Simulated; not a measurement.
# NbC (Fm-3m): electron–phonon coupling and resistivity, part 2 of 3

Question: is the lattice of NbC (Fm-3m) stable, and if so, what are its coupling constant and resistivity?

DFT PBE, scalar-relativistic, plane waves, PAW; PAW set soft_1.

So far, coupling constant λ: step 3 (coupling and resistivity: q 3×3×3, k 9×9×9, scattering …) 0.851. Also resistivity at 300 K (μΩ cm): step 3 20.8. The relaxed cell has a = 4.485 Å (conventional setting).

**4. Electron–phonon run: q 4×4×4, k 12×12×12, scattering 16×16×16**

The next rung changes the q mesh, which sets the reach of the force constants and couplings; the k mesh of the density and its response; the scattering mesh, which samples the Fermi surface.

input.yaml reads:

```yaml
crystal:
  lattice:
    - [0.0, 2.2427192543, 2.2427192543]
    - [2.2427192543, 0.0, 2.2427192543]
    - [2.2427192543, 2.2427192543, 0.0]
  atoms:
    - { symbol: Nb, position: [0.0, 0.0, 0.0] }
    - { symbol: C, position: [0.5, 0.5, 0.5] }
kpoints:
  mp_grid: { grid: [12, 12, 12] }
hamiltonian:
  xc: pbe
  pseudopotentials: { kind: paw, paw: { folder: soft_1 } }
scf:
  occupations: { method: methfessel_paxton, width: 0.2 }
output:
  eigenvalues: true
phonons:
  method: dfpt
  qmesh: [4, 4, 4]
  temperatures: { t_max: 1000, t_step: 50 }
  qpath:
    path:
      - [[0.0, 0.0, 0.0], [0.5, 0.0, 0.5], [0.625, 0.25, 0.625]]
      - [[0.375, 0.375, 0.75], [0.0, 0.0, 0.0], [0.5, 0.5, 0.5], [0.5, 0.25, 0.75], [0.5, 0.0, 0.5]]
    npoints: 6
  electrical_resistivity:
    mesh: [16, 16, 16]
    temperatures: [20.0, 50.0, 80.0, 100.0, 150.0, 200.0, 273.0, 300.0, 400.0, 500.0, 600.0, 800.0]
  superconductivity: { mesh: [16, 16, 16] }
```

The run is started by

```bash
$ dft run input.yaml --threads 16 --pin off --max-ram 92160MiB --backend cuda --events-out ev --progress --plain --runs-dir out --max-vram 78GiB
```

Numbers of over 12 decimals in the logs are rounded to 6 here.

The program printed:

```text
[the first part of the log is left out]
  E_xc         = -214.038566
  E_vxc        = -260.393692  (∫ρ·V_xc dr)
  E_paw        = -3180.956754  (= ΣΔE_a)
  E_vpaw       = -123.759370  (= ΣTr[D̂ρ^β])
  E_aug_tail   = 0.000052  (compensation charges beyond the density's cutoff)
  E_ewald      = -1543.407141
  E_smearing   = -0.005177  (= −TS)
  E_closure    = 0.000000  (closes the sum)
  Σ components = -4804.341513   (vs F -4804.341513, Δ=0.00e0)
--- Band table (eV; the first three rows and the last of 72) ---
  k-point 0: bands = ["-37.1617", "-12.8858", "-12.8858", "-12.8858", "5.2122", "17.3024", "17.3024", "17.3024", "18.3742", "18.3742", "18.3742", "18.9396", "18.9396", "26.0835", "28.5433", "40.5977", "40.5977"]
  k-point 1: bands = ["-37.1549", "-12.9435", "-12.8911", "-12.8911", "5.3847", "16.5704", "16.9088", "16.9088", "17.7631", "17.7631", "18.7685", "20.2867", "20.2867", "26.4059", "28.9564", "39.2838", "39.8428"]
  k-point 2: bands = ["-37.1363", "-13.0984", "-12.9057", "-12.9057", "5.8748", "15.3021", "15.7851", "15.7851", "18.1271", "18.1271", "19.2389", "22.0365", "22.0365", "27.1325", "29.9832", "37.3612", "37.9161"]
  k-point 71: bands = ["-37.0253", "-13.3823", "-13.3823", "-13.1779", "7.3419", "13.9980", "14.2382", "14.2382", "20.1082", "20.1082", "21.7775", "23.7146", "23.8773", "31.4677", "31.4677", "32.0383", "35.2478"]
--- Phonons (Γ-DFPT): 2 representative perturbations + reference (Σ response iterations 10) ---
  ASR residual: 1.702e-4 → 0.000e0 eV/Å²; symmetrization residual: 2.141e-12 eV/Å²
  ASR residual per site (eV/Å²): 1.70e-4 1.49e-5
  Γ frequencies (cm⁻¹): 0.00 0.00 0.00 519.29 519.29 519.29
--- Phonons (arbitrary-q DFPT): 8 irreducible q on the 4×4×4 mesh ---
  q = [0.0000, 0.0000, 0.0000] (star 1, of the zone-centre solve; hermiticity 3.93e-13, symmetrization 4.36e-14): -0.00 0.00 0.00 519.29 519.29 519.29
  q = [0.0000, 0.0000, 0.2500] (star 8, 2 solved perturbations in 936 linear systems a pass and spin channel, the states on 364 of 1728 k-point pairs; hermiticity 6.91e-13, symmetrization 8.05e-14): 135.48 135.48 215.52 543.34 543.34 600.55
  q = [0.0000, 0.0000, -0.5000] (star 4, 2 solved perturbations in 476 linear systems a pass and spin channel, the states on 189 of 1728 k-point pairs; hermiticity 1.26e-14, symmetrization 3.61e-14): -18.75 65.97 65.97 569.95 569.95 620.73
  q = [0.0000, 0.2500, 0.2500] (star 6, 4 solved perturbations in 804 linear systems a pass and spin channel, the states on 294 of 1728 k-point pairs; hermiticity 6.63e-13, symmetrization 2.94e-14): 150.83 150.83 190.01 513.79 513.79 604.74
  q = [0.0000, 0.2500, -0.5000] (star 24, 4 solved perturbations in 2664 linear systems a pass and spin channel, the states on 936 of 1728 k-point pairs; hermiticity 3.98e-13, symmetrization 3.92e-14): 169.93 185.92 216.88 548.46 567.69 583.58
  q = [0.0000, 0.2500, -0.2500] (star 12, 4 solved perturbations in 1446 linear systems a pass and spin channel, the states on 510 of 1728 k-point pairs; hermiticity 3.76e-13, symmetrization 4.69e-14): 123.46 137.37 192.81 518.72 570.28 602.67
  q = [0.0000, -0.5000, -0.5000] (star 3, 4 solved perturbations in 443 linear systems a pass and spin channel, the states on 163 of 1728 k-point pairs; hermiticity 1.04e-13, symmetrization 3.43e-14): 193.71 193.71 228.99 529.11 529.11 569.85
  q = [0.2500, -0.5000, -0.2500] (star 6, 4 solved perturbations in 772 linear systems a pass and spin channel, the states on 262 of 1728 k-point pairs; hermiticity 6.28e-13, symmetrization 6.79e-14): 165.75 215.94 215.94 530.45 530.45 573.60
  sum rule: each row above includes the acoustic sum rule's correction from the zone centre's row sums; it moved no ω² by more than (0.71 cm⁻¹)²
  mesh force constants: q→R imaginary residual 2.41e-18; ASR residual 1.702e-4 → 0.000e0 eV/Å²; symmetrization residual 3.997e-15 eV/Å²
  interpolated dispersion: 38 rows × 6 modes
  density of states and harmonic sums: on the 24×24×24 q-mesh, interpolated from the force constants of a 4×4×4 supercell (no non-analytic term)
  largest difference from the sums on the solved wave vectors: F 1.66e-2 eV, S 2.60e-5 and C_V 9.38e-6 eV/K
  zero-point energy: 0.135918 eV/cell   skipped modes (ω ≤ 0): 4, of them read as no rigid motion or as one in doubt: 1 (2.894e-4 modes/cell left out, lowest -18.75 cm⁻¹)   left out of the sums: 8.44e-5 of the cell's modes: C_V's classical limit lies that fraction below 3 k_B per atom; for a crystal, a wire or a layer, F and S can be off by more, and a phonons.interpolated_qmesh denser along its periods is the remedy for the sampling
```

Elapsed: 3.1 s, on 1 × NVIDIA GB200 with 16 threads of Arm Neoverse V2, shared host; peak memory 1.3 GiB.

The run ended with an error.

The program's message: “electrical resistivity: the mode of lowest frequency at the wavevector [0.0000, 0.0000, -0.5000] is imaginary, -18.75 cm⁻¹ (written negative): the force constants describe an unstable lattice; relax t …”

The run stops because a mode is imaginary on the scattering mesh, where no scattering rate is defined; denser k meshes, other smearings and, between solved wavevectors, finer q meshes show whether the instability is real.

**5. Coupling and resistivity: q 4×4×4, k 12×12×12, scattering 20×20×20**

The next rung changes the scattering mesh, which samples the Fermi surface.

Changes to input.yaml since step 4:

```diff
@@ -27,4 +27,4 @@
   electrical_resistivity:
-    mesh: [16, 16, 16]
+    mesh: [20, 20, 20]
     temperatures: [20.0, 50.0, 80.0, 100.0, 150.0, 200.0, 273.0, 300.0, 400.0, 500.0, 600.0, 800.0]
-  superconductivity: { mesh: [16, 16, 16] }
+  superconductivity: { mesh: [20, 20, 20] }
```

The program printed:

```text
[the first part of the log is left out]
  E_xc         = -214.038566
  E_vxc        = -260.393692  (∫ρ·V_xc dr)
  E_paw        = -3180.956754  (= ΣΔE_a)
  E_vpaw       = -123.759370  (= ΣTr[D̂ρ^β])
  E_aug_tail   = 0.000052  (compensation charges beyond the density's cutoff)
  E_ewald      = -1543.407141
  E_smearing   = -0.005177  (= −TS)
  E_closure    = 0.000000  (closes the sum)
  Σ components = -4804.341513   (vs F -4804.341513, Δ=0.00e0)
--- Band table (eV; the first three rows and the last of 72) ---
  k-point 0: bands = ["-37.1617", "-12.8858", "-12.8858", "-12.8858", "5.2122", "17.3024", "17.3024", "17.3024", "18.3742", "18.3742", "18.3742", "18.9396", "18.9396", "26.0835", "28.5433", "40.5977", "40.5977"]
  k-point 1: bands = ["-37.1549", "-12.9435", "-12.8911", "-12.8911", "5.3847", "16.5704", "16.9088", "16.9088", "17.7631", "17.7631", "18.7685", "20.2867", "20.2867", "26.4059", "28.9564", "39.2838", "39.8428"]
  k-point 2: bands = ["-37.1363", "-13.0984", "-12.9057", "-12.9057", "5.8748", "15.3021", "15.7851", "15.7851", "18.1271", "18.1271", "19.2389", "22.0365", "22.0365", "27.1325", "29.9832", "37.3612", "37.9161"]
  k-point 71: bands = ["-37.0253", "-13.3823", "-13.3823", "-13.1779", "7.3419", "13.9980", "14.2382", "14.2382", "20.1082", "20.1082", "21.7775", "23.7146", "23.8773", "31.4677", "31.4677", "32.0383", "35.2478"]
--- Phonons (Γ-DFPT): 2 representative perturbations + reference (Σ response iterations 10) ---
  ASR residual: 1.702e-4 → 0.000e0 eV/Å²; symmetrization residual: 2.141e-12 eV/Å²
  ASR residual per site (eV/Å²): 1.70e-4 1.49e-5
  Γ frequencies (cm⁻¹): 0.00 0.00 0.00 519.29 519.29 519.29
--- Phonons (arbitrary-q DFPT): 8 irreducible q on the 4×4×4 mesh ---
  q = [0.0000, 0.0000, 0.0000] (star 1, of the zone-centre solve; hermiticity 3.93e-13, symmetrization 4.36e-14): -0.00 0.00 0.00 519.29 519.29 519.29
  q = [0.0000, 0.0000, 0.2500] (star 8, 2 solved perturbations in 936 linear systems a pass and spin channel, the states on 364 of 1728 k-point pairs; hermiticity 6.91e-13, symmetrization 8.05e-14): 135.48 135.48 215.52 543.34 543.34 600.55
  q = [0.0000, 0.0000, -0.5000] (star 4, 2 solved perturbations in 476 linear systems a pass and spin channel, the states on 189 of 1728 k-point pairs; hermiticity 1.26e-14, symmetrization 3.61e-14): -18.75 65.97 65.97 569.95 569.95 620.73
  q = [0.0000, 0.2500, 0.2500] (star 6, 4 solved perturbations in 804 linear systems a pass and spin channel, the states on 294 of 1728 k-point pairs; hermiticity 6.63e-13, symmetrization 2.94e-14): 150.83 150.83 190.01 513.79 513.79 604.74
  q = [0.0000, 0.2500, -0.5000] (star 24, 4 solved perturbations in 2664 linear systems a pass and spin channel, the states on 936 of 1728 k-point pairs; hermiticity 3.98e-13, symmetrization 3.92e-14): 169.93 185.92 216.88 548.46 567.69 583.58
  q = [0.0000, 0.2500, -0.2500] (star 12, 4 solved perturbations in 1446 linear systems a pass and spin channel, the states on 510 of 1728 k-point pairs; hermiticity 3.76e-13, symmetrization 4.69e-14): 123.46 137.37 192.81 518.72 570.28 602.67
  q = [0.0000, -0.5000, -0.5000] (star 3, 4 solved perturbations in 443 linear systems a pass and spin channel, the states on 163 of 1728 k-point pairs; hermiticity 1.04e-13, symmetrization 3.43e-14): 193.71 193.71 228.99 529.11 529.11 569.85
  q = [0.2500, -0.5000, -0.2500] (star 6, 4 solved perturbations in 772 linear systems a pass and spin channel, the states on 262 of 1728 k-point pairs; hermiticity 6.28e-13, symmetrization 6.79e-14): 165.75 215.94 215.94 530.45 530.45 573.60
  sum rule: each row above includes the acoustic sum rule's correction from the zone centre's row sums; it moved no ω² by more than (0.71 cm⁻¹)²
  mesh force constants: q→R imaginary residual 2.41e-18; ASR residual 1.702e-4 → 0.000e0 eV/Å²; symmetrization residual 3.997e-15 eV/Å²
  interpolated dispersion: 38 rows × 6 modes
  density of states and harmonic sums: on the 24×24×24 q-mesh, interpolated from the force constants of a 4×4×4 supercell (no non-analytic term)
  largest difference from the sums on the solved wave vectors: F 1.66e-2 eV, S 2.60e-5 and C_V 9.38e-6 eV/K
  zero-point energy: 0.135918 eV/cell   skipped modes (ω ≤ 0): 4, of them read as no rigid motion or as one in doubt: 1 (2.894e-4 modes/cell left out, lowest -18.75 cm⁻¹)   left out of the sums: 8.44e-5 of the cell's modes: C_V's classical limit lies that fraction below 3 k_B per atom; for a crystal, a wire or a layer, F and S can be off by more, and a phonons.interpolated_qmesh denser along its periods is the remedy for the sampling
```

Elapsed: 3.1 s, on 1 × NVIDIA GB200 with 16 threads; peak memory 1.4 GiB.

The run ended with an error.

The program's message: “electrical resistivity: the mode of lowest frequency at the wavevector [0.0000, 0.0000, -0.5000] is imaginary, -18.75 cm⁻¹ (written negative): the force constants describe an unstable lattice; relax t …”

The run stops because a mode is imaginary on the scattering mesh, where no scattering rate is defined; denser k meshes, other smearings and, between solved wavevectors, finer q meshes show whether the instability is real.

**6. Coupling and resistivity: q 4×4×4, k 20×20×20, scattering 28×28×28**

The next rung changes the k mesh of the density and its response; the scattering mesh, which samples the Fermi surface.

Changes to input.yaml since step 5:

```diff
@@ -9,3 +9,3 @@
 kpoints:
-  mp_grid: { grid: [12, 12, 12] }
+  mp_grid: { grid: [20, 20, 20] }
 hamiltonian:
@@ -27,4 +27,4 @@
   electrical_resistivity:
-    mesh: [20, 20, 20]
+    mesh: [28, 28, 28]
     temperatures: [20.0, 50.0, 80.0, 100.0, 150.0, 200.0, 273.0, 300.0, 400.0, 500.0, 600.0, 800.0]
-  superconductivity: { mesh: [20, 20, 20] }
+  superconductivity: { mesh: [28, 28, 28] }
```

The program printed:

```text
[...]
Crystal: 2 atoms, lattice volume = 22.561 Å³
Basis set: ecut = 420 eV, 459 PW (Γ), exchange–correlation on 48×48×48 points (8 copies of the dense FFT grid, shifted against one another)
Bands: 13, of which v1, the nominal top of the filled ones, is band 9 counted from 1 (8 counted from 0)
Symmetry: 48 space group operations
k-points: 256 of 8000
[...]
0.16     11.267        11.778        10.080        10.080        10.529        10.508         10.515
      0.20      8.008         8.318         6.940         6.944         7.360         7.348          7.350
[...]
not converged in the mesh (λ): between neighbouring meshes, the two finest first, λ moves by 2.03 % and 10.15 % and the anisotropic transition temperature over the full bandwidth at μ* = 0.13 by 3.65 % and 20.10 %; converged means that the two finest part by at most 2.00 % and 5.00 %
  vibrations of 64 cells: unjudged by the run; compare a larger repeat
[...]
[key lines of the parts left out:]
SCF converged after 9 iterations
```

Run time: 49 s. Hardware: 1 × NVIDIA GB200 with 16 threads; peak memory 4.3 GiB.

Numbers from this step:

- zero-point energy: 0.1394 eV/cell
- highest frequency, solved or plainly interpolated: 642.3 cm⁻¹
- Debye temperature (second moment): 787 K
- resistivity at 300 K: 20.95 μΩ cm
- coupling constant λ: 0.8702
- density of states at the Fermi level: 0.3683 states/eV a spin and cell
- log mean phonon energy ħω_log: 26.32 meV
- transport coupling constant λ_tr: 1.142, 1.142, 1.142 (xx, yy, zz)
- Drude plasma energy: 7.417, 7.417, 7.417 eV (xx, yy, zz)
- resistivity times mean free path: 7.216, 7.216, 7.216 × 10⁻¹⁶ Ω m² (xx, yy, zz)
- second-moment phonon energy ħω₂: 37.96 meV
- coupling λ by branch: 0.306, 0.208, 0.162, 0.0662, 0.0579, 0.0697 (branches by rank of frequency)

By its own test the run is not converged in the mesh. λ = 0.870 and 20.9 μΩ cm at 300 K, against 0.851 and 20.8 in the run with q 3×3×3, k 9×9×9, scattering 12×12×12 (+2.2 % and +0.7 %).

[end of part 2 of 3]

[Logs are printed without paths, hosts, clocks, repeated set-up lines and the standing remarks that a program may print on its own settings, such as how far it seeks lower states.]

[Hosts, paths, dates, database ids (printed as entryN), source tags and the programs' standing remarks are cut or masked in the printed files.]
